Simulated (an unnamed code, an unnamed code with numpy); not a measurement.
# SiO2: Seebeck coefficient, 300 K against p-type doping, fitted and tested on a withheld row

System: SiO2, 2 Si and 4 O in the cell, space group P4_2/mnm. Cell as run: a = 4.195, b = 4.195, c = 2.678 Å, angles 90.0, 90.0, 90.0°, 6 atoms. From the study “Band extrema and thermoelectric coefficients of SiO2”.

Method: DFT PBEsol, scalar-relativistic, plane waves, PAW; PAW set soft_1 (unnamed code). Settings shared by all rows: cutoff 600 eV. Semilocal functionals usually give gaps that are too small, and light masses that are too light along with them.

Boltzmann transport in rigid bands with a constant relaxation time, without phonon drag. Mean of the diagonal.

Results; the value marked ? is withheld:

```
p-type doping (cm⁻³)  Seebeck coefficient, 300 K (μV/K)
            1.000e17                              722.7
            1.000e18                              524.5
            3.000e18                                  ?
            1.000e19                              328.0
            3.000e19                              237.7
            1.000e20                              147.8
            3.000e20                               84.1
            1.000e21                               42.1
```

What Seebeck coefficient, 300 K should the row at p-type doping = 3.000e18 cm⁻³ hold? Fit a suitable law to the other rows.

**Law.** For a non-degenerate semiconductor the Seebeck coefficient moves by (k/e) ln 10 = 198 μV/K for each decade of carriers, a straight line in log10 n. Only rows with |S| over 200 μV/K (a picked bound, near the onset of degeneracy) and past any maximum of |S| are used. In symbols, S = c0 + c1 log10 n, with Seebeck coefficient, 300 K in μV/K.

**Fit.** Least squares on 4 rows: the means are 18.3693 for log10 n and 453.225 for the value; the sums about the means are Sxx = 3.63615 and Sxy = -713.03. So c1 = Sxy/Sxx = -196.095 and c0 = 453.225 − c1 × 18.3693 = 4055.34.

```
p-type doping (cm⁻³)  log10 n  computed     fit  computed − fit
            1.000e17       17     722.7  721.73            0.97
            1.000e18       18     524.5  525.63           -1.13
            1.000e19       19     328.0  329.54           -1.54
            3.000e19   19.477     237.7  236.00            1.70
```

The slope is -196 μV/K a decade, 99 % of the non-degenerate 198.

**Prediction.** At p-type doping = 3.000e18 cm⁻³, log10 n = 18.477, so the law predicts 432.09 μV/K. The computed value is 430.2 μV/K, 1.89 below the prediction (0.4 % of it). The row lies between fitted rows, so this is an interpolation. The miss is 1.4 times the rms residual of the fit, 1.37.

Measured cost of this study's runs, whether or not they are used above (unnamed code, PBEsol, SiO2, 6 atoms, cutoff 600 eV), all on 4 threads of Arm Neoverse V1, shared host:

| run | k-mesh | dense mesh | runs | wall time |
| --- | --- | --- | --- | --- |
| SCF | 4×4×6 | – | 1 | 0.87 s |
| cell relaxation | 6×6×8 | – | 2 | 3.4 to 9.6 s each |
| SCF, dense-mesh levels and bands, from a saved state | 6×6×8 | 10×10×16 | 1 | 5.7 s |
| SCF and states at listed k-points, from a saved state | 6×6×8 | – | 1 | 3.5 s |

Each time is that of one step. Some steps read the files of earlier runs, which need not all be listed here.

[Launcher and loader lines and one remark on files are left out of these logs.]

[Logs are printed without paths, hosts, clocks, repeated set-up lines and the standing remarks that a program may print on its own settings, such as how far it seeks lower states.]

[Hosts, paths, dates, database ids (printed as entryN), source tags and the programs' standing remarks are cut or masked in the printed files.]
